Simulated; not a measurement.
**Collinear magnetic orders of TbNi2B2C**

Wanted: the moments of TbNi2B2C and the energy of each order that was tried.

Method: PBE with U = 6 eV on Tb f; plane-wave spin-polarised DFT, collinear, default PAW files, self-consistent single point.

Report form: the programs' logs are mostly left out.

In doubt: a part-filled 4f shell, where there is one, can sit in one of many states (steps 2, 5, 8), so energies may not be the lowest and differences between runs may mislead.

### Step 1. Starting point

It takes space group I4/mmm (No. 139, tetragonal). The conventional cell has a = 3.548 Å, b = 3.548 Å, c = 10.448 Å, α = 90.00°, β = 90.00°, γ = 90.00°. Tb has 4 C at 2.51 Å and 8 B at 2.92 Å nearest. Ni has 4 B at 2.10 Å nearest. B has 1 C at 1.49 Å and 4 Ni at 2.10 Å and 4 Tb at 2.92 Å nearest. Nearest to C lie 2 B at 1.49 Å and 4 Tb at 2.51 Å. Farther neighbours are not listed.

### Step 2. Run 1 (ferro +++)

The density is converged from the given moments; the state reached depends on that start.

All moments start parallel, the simplest order.

input.yaml reads:

```yaml
crystal:
  lattice:
    - [-1.773785, 1.773785, 5.2242]
    - [1.773785, -1.773785, 5.2242]
    - [1.773785, 1.773785, -5.2242]
  atoms:
    - { symbol: Tb, position: [0.5, 0.5, 0.0], spin: 6.0 }
    - { symbol: Ni, position: [0.75, 0.25, 0.5], spin: 1.0 }
    - { symbol: Ni, position: [0.25, 0.75, 0.5], spin: 1.0 }
    - { symbol: B, position: [0.1425, 0.1425, 0.0] }
    - { symbol: B, position: [0.8575, 0.8575, 0.0] }
    - { symbol: C, position: [0.0, 0.0, 0.0] }
magnetization:
  spin_polarized: true
kpoints:
  mp_grid: { grid: [18, 18, 18] }
hamiltonian:
  xc: pbe
  hubbard: { sites: [{ species: Tb, l: f, u_eff: 6.0 }] }
scf:
  occupations: { method: fermi_dirac, width: 0.1 }
checkpoint:
  write: ground.run
  compress: false
  write_wavefunctions: false
  write_every: 100000
```

On the command line:

```sh
$ dft run input.yaml --threads 4 --pin off --max-ram 8192MiB --backend cpu --events-out ev --progress --plain --runs-dir out
```

Wall time 3.3 min (4 threads of Arm Neoverse V2, shared host); peak memory 2.6 GiB.

Site moment by atom:

| atom | site moment (μB) |
| --- | --- |
| Tb1 | 5.96 |
| Ni2 | 0.02 |
| Ni3 | 0.02 |
| B4 | 0.00 |
| B5 | 0.00 |
| C6 | -0.02 |

The run ends ferromagnetic, with moments up to 5.96 μB; some typed moments fell under 0.15 μB.

### Step 3. Run 2 (antiferro q=(0,1/2,0) +−+−+−)

Wavevectors q are in fractions of the reciprocal vectors of the first cell as typed.

Opposed moments come next; the k mesh has the same density, so that energies compare.

The shells start from the occupation matrices of the lowest run so far, in the hope that the orders share one orbital state.

The cell is doubled to 12 atoms to hold this order.

input.yaml reads:

```yaml
crystal:
  lattice:
    - [-1.773785, 1.773785, 5.2242]
    - [3.54757, -3.54757, 10.4484]
    - [1.773785, 1.773785, -5.2242]
  atoms:
    - { symbol: Tb, position: [0.5, 0.25, 0.0], spin: 6.0 }
    - { symbol: Tb, position: [0.5, 0.75, 0.0], spin: -6.0 }
    - { symbol: Ni, position: [0.75, 0.125, 0.5], spin: 1.0 }
    - { symbol: Ni, position: [0.75, 0.625, 0.5], spin: -1.0 }
    - { symbol: Ni, position: [0.25, 0.375, 0.5], spin: 1.0 }
    - { symbol: Ni, position: [0.25, 0.875, 0.5], spin: -1.0 }
    - { symbol: B, position: [0.1425, 0.07125, 0.0] }
    - { symbol: B, position: [0.1425, 0.57125, 0.0] }
    - { symbol: B, position: [0.8575, 0.42875, 0.0] }
    - { symbol: B, position: [0.8575, 0.92875, 0.0] }
    - { symbol: C, position: [0.0, 0.0, 0.0] }
    - { symbol: C, position: [0.0, 0.5, 0.0] }
magnetization:
  spin_polarized: true
kpoints:
  mp_grid: { grid: [18, 9, 18] }
hamiltonian:
  xc: pbe
  hubbard:
    occupation_matrices:
      a0_more:
        matrix:
          - [0.9958, 0.0, 0.0, 0.0, 0.0, 0.0, 0.0]
          - [0.0, 0.9956, 0.0, 0.0, 0.0, -0.0002, 0.0]
          - [0.0, 0.0, 0.9956, 0.0, 0.0, 0.0, 0.0002]
          - [0.0, 0.0, 0.0, 0.9969, 0.0, 0.0, 0.0]
          - [0.0, 0.0, 0.0, 0.0, 0.9959, 0.0, 0.0]
          - [0.0, -0.0002, 0.0, 0.0, 0.0, 0.9957, 0.0]
          - [0.0, 0.0, 0.0002, 0.0, 0.0, 0.0, 0.9957]
      a0_less:
        matrix:
          - [0.004, 0.0, 0.0, 0.0, 0.0, 0.0, 0.0]
          - [0.0, 0.0087, 0.0, 0.0, 0.0, 0.0049, 0.0]
          - [0.0, 0.0, 0.0087, 0.0, 0.0, 0.0, -0.0049]
          - [0.0, 0.0, 0.0, 0.9975, 0.0, 0.0, 0.0]
          - [0.0, 0.0, 0.0, 0.0, 0.0063, 0.0, 0.0]
          - [0.0, 0.0049, 0.0, 0.0, 0.0, 0.0101, 0.0]
          - [0.0, 0.0, -0.0049, 0.0, 0.0, 0.0, 0.0101]
    sites:
      - { site: 0, l: f, u_eff: 6.0, starting_ns: [{ spin: up, occupation_matrix: a0_more }, { spin: down, occupation_matrix: a0_less }] }
      - { site: 1, l: f, u_eff: 6.0, starting_ns: [{ spin: up, occupation_matrix: a0_less }, { spin: down, occupation_matrix: a0_more }] }
scf:
  occupations: { method: fermi_dirac, width: 0.1 }
  lower_state_search: "off"
checkpoint:
  write: ground.run
  compress: false
  write_wavefunctions: false
  write_every: 100000
```

The job ended after 9.2 s (4 threads; peak memory 3.4 GiB).

The run ended with an error.

The program's message: “Error: memory limit exceeded: the `cold-start seed` phase needs 8.71 GiB against the run's memory maximum of 8.00 GiB; largest carriers: wavefunctions 5.22 GiB, hubbard atomic tables 2.91 GiB, unmodel …”

The program's reason: memory limit exceeded: the `cold-start seed` phase needs 8.71 GiB against the run's memory maximum of 8.00 GiB.

### Step 4. Order 3, typed as antiferro q=(0,0,1/2) +−+−+−

The shells start from the occupation matrices of the lowest run so far, in the hope that the orders share one orbital state.

This order needs a doubled cell of 12 atoms.

input.yaml, the sections that differ from step 3:

```yaml
crystal:
  lattice:
    - [-1.773785, 1.773785, 5.2242]
    - [1.773785, -1.773785, 5.2242]
    - [3.54757, 3.54757, -10.4484]
  atoms:
    - { symbol: Tb, position: [0.5, 0.5, 0.0], spin: 6.0 }
    - { symbol: Tb, position: [0.5, 0.5, 0.5], spin: -6.0 }
    - { symbol: Ni, position: [0.75, 0.25, 0.25], spin: 1.0 }
    - { symbol: Ni, position: [0.75, 0.25, 0.75], spin: -1.0 }
    - { symbol: Ni, position: [0.25, 0.75, 0.25], spin: 1.0 }
    - { symbol: Ni, position: [0.25, 0.75, 0.75], spin: -1.0 }
    - { symbol: B, position: [0.1425, 0.1425, 0.0] }
    - { symbol: B, position: [0.1425, 0.1425, 0.5] }
    - { symbol: B, position: [0.8575, 0.8575, 0.0] }
    - { symbol: B, position: [0.8575, 0.8575, 0.5] }
    - { symbol: C, position: [0.0, 0.0, 0.0] }
    - { symbol: C, position: [0.0, 0.0, 0.5] }
kpoints:
  mp_grid: { grid: [18, 18, 9] }
# magnetization, hamiltonian, scf, checkpoint: as in step 3
```

Run time: 4.3 min. Hardware: 4 threads; peak memory 6 GiB.

Residual by cycle:

cycle, log10 residual and a bar from the least value:
```
        1        2.0 ##############################
        2        1.1 ###########################
        4        0.5 #########################
        5       -0.2 ######################
        6       -0.6 #####################
        7       -0.9 ###################
        9       -0.5 #####################
       10       -0.6 #####################
       11       -1.4 ##################
       12       -3.9 #########
       14       -5.1 ####
       15       -6.3
```

The run was cut off at its time limit.

After 15 cycles the residual stands at 5.2e-7.

### Step 5. Run 4 (antiferro q=(1/2,1/2,1/2) +−+−+−)

A self-consistent run from these starting moments shows which magnetic state they lead to.

To compare like with like, the orbital state of the lowest run so far is carried over.

This order needs a doubled cell of 12 atoms.

input.yaml, the sections that differ from step 4:

```yaml
crystal:
  lattice:
    - [-3.54757, 3.54757, 10.4484]
    - [0.0, 0.0, 10.4484]
    - [0.0, 3.54757, 0.0]
  atoms:
    - { symbol: Tb, position: [0.0, 0.5, 0.0], spin: 6.0 }
    - { symbol: Tb, position: [0.5, 0.5, 0.0], spin: -6.0 }
    - { symbol: Ni, position: [0.0, 0.25, 0.5], spin: 1.0 }
    - { symbol: Ni, position: [0.5, 0.25, 0.5], spin: -1.0 }
    - { symbol: Ni, position: [0.5, 0.75, 0.5], spin: 1.0 }
    - { symbol: Ni, position: [0.0, 0.75, 0.5], spin: -1.0 }
    - { symbol: B, position: [0.0, 0.1425, 0.0] }
    - { symbol: B, position: [0.5, 0.1425, 0.0] }
    - { symbol: B, position: [0.0, 0.8575, 0.0] }
    - { symbol: B, position: [0.5, 0.8575, 0.0] }
    - { symbol: C, position: [0.0, 0.0, 0.0] }
    - { symbol: C, position: [0.5, 0.0, 0.0] }
kpoints:
  mp_grid: { grid: [9, 18, 18] }
# magnetization, hamiltonian, scf, checkpoint: as in step 4
```

It took 2.8 min on 4 threads; peak memory 4.3 GiB; 11 min of CPU time.

The run ends antiferromagnetic, with moments up to 5.96 μB; some typed moments fell under 0.15 μB, 0.0613 meV an atom below the first run in free energy.

### Step 6. Run 5 (antiferro q=(0,0,1/2) +−+−−+)

To compare like with like, the orbital state of the lowest run so far is carried over.

This order needs a doubled cell of 12 atoms.

This run holds the same structure in another cell (a 11.590 → 5.795 Å, b 10.448 → 5.795 Å, c 3.548 → 11.590 Å, α 90.0 → 144.4°, β 72.2 → 144.4°, γ 25.6 → 51.3°).

input.yaml reads:

```yaml
crystal:
  lattice:
    - [-1.773785, 1.773785, 5.2242]
    - [1.773785, -1.773785, 5.2242]
    - [3.54757, 3.54757, -10.4484]
  atoms:
    - { symbol: Tb, position: [0.5, 0.5, 0.0], spin: 6.0 }
    - { symbol: Tb, position: [0.5, 0.5, 0.5], spin: -6.0 }
    - { symbol: Ni, position: [0.75, 0.25, 0.25], spin: 1.0 }
    - { symbol: Ni, position: [0.75, 0.25, 0.75], spin: -1.0 }
    - { symbol: Ni, position: [0.25, 0.75, 0.25], spin: -1.0 }
    - { symbol: Ni, position: [0.25, 0.75, 0.75], spin: 1.0 }
    - { symbol: B, position: [0.1425, 0.1425, 0.0] }
    - { symbol: B, position: [0.1425, 0.1425, 0.5] }
    - { symbol: B, position: [0.8575, 0.8575, 0.0] }
    - { symbol: B, position: [0.8575, 0.8575, 0.5] }
    - { symbol: C, position: [0.0, 0.0, 0.0] }
    - { symbol: C, position: [0.0, 0.0, 0.5] }
magnetization:
  spin_polarized: true
kpoints:
  mp_grid: { grid: [18, 18, 9] }
hamiltonian:
  xc: pbe
  hubbard:
    occupation_matrices:
      a0_more:
        matrix:
          - [0.9958, 0.0, 0.0, 0.0, 0.0, 0.0, 0.0]
          - [0.0, 0.9956, 0.0, 0.0, 0.0, -0.0002, 0.0]
          - [0.0, 0.0, 0.9956, 0.0, 0.0, 0.0, 0.0002]
          - [0.0, 0.0, 0.0, 0.9969, 0.0, 0.0, 0.0]
          - [0.0, 0.0, 0.0, 0.0, 0.9959, 0.0, 0.0]
          - [0.0, -0.0002, 0.0, 0.0, 0.0, 0.9957, 0.0]
          - [0.0, 0.0, 0.0002, 0.0, 0.0, 0.0, 0.9957]
      a0_less:
        matrix:
          - [0.004, 0.0, 0.0, 0.0, 0.0, 0.0, 0.0]
          - [0.0, 0.0088, 0.0, 0.0, 0.0, 0.0049, 0.0]
          - [0.0, 0.0, 0.0088, 0.0, 0.0, 0.0, -0.0049]
          - [0.0, 0.0, 0.0, 0.9975, 0.0, 0.0, 0.0]
          - [0.0, 0.0, 0.0, 0.0, 0.0063, 0.0, 0.0]
          - [0.0, 0.0049, 0.0, 0.0, 0.0, 0.0102, 0.0]
          - [0.0, 0.0, -0.0049, 0.0, 0.0, 0.0, 0.0102]
    sites:
      - { site: 0, l: f, u_eff: 6.0, starting_ns: [{ spin: up, occupation_matrix: a0_more }, { spin: down, occupation_matrix: a0_less }] }
      - { site: 1, l: f, u_eff: 6.0, starting_ns: [{ spin: up, occupation_matrix: a0_less }, { spin: down, occupation_matrix: a0_more }] }
scf:
  occupations: { method: fermi_dirac, width: 0.1 }
  lower_state_search: "off"
checkpoint:
  write: ground.run
  compress: false
  write_wavefunctions: false
  write_every: 100000
```

Run time: 9.2 s. Hardware: 4 threads; peak memory 3.6 GiB.

The run ended with an error.

The program's message: “Error: memory limit exceeded: the `cold-start seed` phase needs 9.19 GiB against the run's memory maximum of 8.00 GiB; largest carriers: wavefunctions 5.53 GiB, hubbard atomic tables 3.08 GiB, unmodel …”

The program's reason: memory limit exceeded: the `cold-start seed` phase needs 9.19 GiB against the run's memory maximum of 8.00 GiB.

### Step 7. Start 6: antiferro q=(0,1/2,0) +−+−−+

To compare like with like, the orbital state of the lowest run so far is carried over.

The cell is doubled to 12 atoms to hold this order.

This run holds the same structure in another cell (a 11.590 → 5.795 Å, b 10.448 → 11.590 Å, c 3.548 → 5.795 Å, α 90.0 → 144.4°, β 72.2 → 144.4°, γ 25.6 → 51.3°).

input.yaml, the sections that differ from step 6:

```yaml
crystal:
  lattice:
    - [-1.773785, 1.773785, 5.2242]
    - [3.54757, -3.54757, 10.4484]
    - [1.773785, 1.773785, -5.2242]
  atoms:
    - { symbol: Tb, position: [0.5, 0.25, 0.0], spin: 6.0 }
    - { symbol: Tb, position: [0.5, 0.75, 0.0], spin: -6.0 }
    - { symbol: Ni, position: [0.75, 0.125, 0.5], spin: 1.0 }
    - { symbol: Ni, position: [0.75, 0.625, 0.5], spin: -1.0 }
    - { symbol: Ni, position: [0.25, 0.375, 0.5], spin: -1.0 }
    - { symbol: Ni, position: [0.25, 0.875, 0.5], spin: 1.0 }
    - { symbol: B, position: [0.1425, 0.07125, 0.0] }
    - { symbol: B, position: [0.1425, 0.57125, 0.0] }
    - { symbol: B, position: [0.8575, 0.42875, 0.0] }
    - { symbol: B, position: [0.8575, 0.92875, 0.0] }
    - { symbol: C, position: [0.0, 0.0, 0.0] }
    - { symbol: C, position: [0.0, 0.5, 0.0] }
kpoints:
  mp_grid: { grid: [18, 9, 18] }
# magnetization, hamiltonian, scf, checkpoint: as in step 6
```

Wall time 8.9 s (4 threads); peak memory 3.4 GiB.

The run ended with an error.

The program's message: “Error: memory limit exceeded: the `cold-start seed` phase needs 8.71 GiB against the run's memory maximum of 8.00 GiB; largest carriers: wavefunctions 5.22 GiB, hubbard atomic tables 2.91 GiB, unmodel …”

The program's reason: memory limit exceeded: the `cold-start seed` phase needs 8.71 GiB against the run's memory maximum of 8.00 GiB.

### Step 8. Run 7 (ferro +++)

An open shell under U can end in several orbital states, so this order is run again from the occupation matrices of the lowest run so far.

input.yaml reads:

```yaml
crystal:
  lattice:
    - [-1.773785, 1.773785, 5.2242]
    - [1.773785, -1.773785, 5.2242]
    - [1.773785, 1.773785, -5.2242]
  atoms:
    - { symbol: Tb, position: [0.5, 0.5, 0.0], spin: 6.0 }
    - { symbol: Ni, position: [0.75, 0.25, 0.5], spin: 1.0 }
    - { symbol: Ni, position: [0.25, 0.75, 0.5], spin: 1.0 }
    - { symbol: B, position: [0.1425, 0.1425, 0.0] }
    - { symbol: B, position: [0.8575, 0.8575, 0.0] }
    - { symbol: C, position: [0.0, 0.0, 0.0] }
magnetization:
  spin_polarized: true
kpoints:
  mp_grid: { grid: [18, 18, 18] }
hamiltonian:
  xc: pbe
  hubbard:
    occupation_matrices:
      a0_more:
        matrix:
          - [0.9958, 0.0, 0.0, 0.0, 0.0, 0.0, 0.0]
          - [0.0, 0.9956, 0.0, 0.0, 0.0, -0.0002, 0.0]
          - [0.0, 0.0, 0.9956, 0.0, 0.0, 0.0, 0.0002]
          - [0.0, 0.0, 0.0, 0.9969, 0.0, 0.0, 0.0]
          - [0.0, 0.0, 0.0, 0.0, 0.9959, 0.0, 0.0]
          - [0.0, -0.0002, 0.0, 0.0, 0.0, 0.9957, 0.0]
          - [0.0, 0.0, 0.0002, 0.0, 0.0, 0.0, 0.9957]
      a0_less:
        matrix:
          - [0.004, 0.0, 0.0, 0.0, 0.0, 0.0, 0.0]
          - [0.0, 0.0088, 0.0, 0.0, 0.0, 0.0049, 0.0]
          - [0.0, 0.0, 0.0088, 0.0, 0.0, 0.0, -0.0049]
          - [0.0, 0.0, 0.0, 0.9975, 0.0, 0.0, 0.0]
          - [0.0, 0.0, 0.0, 0.0, 0.0063, 0.0, 0.0]
          - [0.0, 0.0049, 0.0, 0.0, 0.0, 0.0102, 0.0]
          - [0.0, 0.0, -0.0049, 0.0, 0.0, 0.0, 0.0102]
    sites:
      - { site: 0, l: f, u_eff: 6.0, starting_ns: [{ spin: up, occupation_matrix: a0_more }, { spin: down, occupation_matrix: a0_less }] }
scf:
  occupations: { method: fermi_dirac, width: 0.1 }
  lower_state_search: "off"
checkpoint:
  write: ground.run
  compress: false
  write_wavefunctions: false
  write_every: 100000
```

Run time: 57 s. Hardware: 4 threads; peak memory 2.3 GiB; 3.6 min of CPU time.

The run ends ferromagnetic, with moments up to 5.96 μB; some typed moments fell under 0.15 μB.

It ends on the same state as the earlier run of this order.

### Step 9. Energies of the orders

Lowest of the starts tried; no proof of the ground state; magnetic atoms are those with over 0.25 μB in the lowest state with moments; «order kept» is no where a typed moment turned over or fell under 0.15 μB. Ranking, by row:

| typed order | final state | order kept | energy over the lowest (meV an atom) | energy (meV a magnetic atom) | largest moment (μB) | net moment (μB a cell) | atoms |
| --- | --- | --- | --- | --- | --- | --- | --- |
| antiferro q=(1/2,1/2,1/2) +-+-+- | antiferromagnetic | no | 0 | 0 | 5.962 | 0 | 12 |
| ferro +++ | ferromagnetic | no | 0.061 | 0.368 | 5.963 | 6.101 | 6 |

### Step 10. Results

* lowest state found: antiferromagnetic (typed antiferro q=(1/2,1/2,1/2) +−+−+−)
* largest site moment in that state: 5.96 μB
* net moment a cell in that state: 0 μB
* next state: ferromagnetic, 0.368 meV a magnetic atom higher

Of the runs that finished, the antiferromagnetic state from the start «antiferro q=(1/2,1/2,1/2) +−+−+−» lies lowest, with moments up to 5.96 μB, 0.37 meV a magnetic atom below the next, a ferromagnetic state. The two lowest states lie so close that the mesh, the functional or spin–orbit coupling could swap them. Not in the ranking, since the run did not finish: «antiferro q=(0,1/2,0) +−+−+−», «antiferro q=(0,0,1/2) +−+−+−», «antiferro q=(0,0,1/2) +−+−−+» and «antiferro q=(0,1/2,0) +−+−−+».

**Limits.** Only free energies at a smearing of 0.1 eV are compared; with states at the Fermi level the differences shift at zero width. Only the starts of this study were tried, which is no proof of the ground state: further patterns and wavevectors are not in the ranking. The cell is a database entry; whether it is the phase that this substance takes at low temperature was not checked, so the results belong to this structure alone. The program's own search for lower states was off in the run that this rests on. Open f shells have many stationary orbital fillings and no spin–orbit coupling acts here, so the state need not be the lowest and spin-only moments miss the orbital part.

[Logs and program files are shortened in this print: banners, set-up blocks, solver, clock and traceback lines can be left out without a mark of their own.]

[Logs are printed without paths, hosts, clocks, repeated set-up lines and the standing remarks that a program may print on its own settings, such as how far it seeks lower states.]

[Hosts, paths, dates, database ids (printed as entryN), source tags and the programs' standing remarks are cut or masked in the printed files.]

[Where a cell is said to come from a database of computed structures, the database is the Materials Project.]
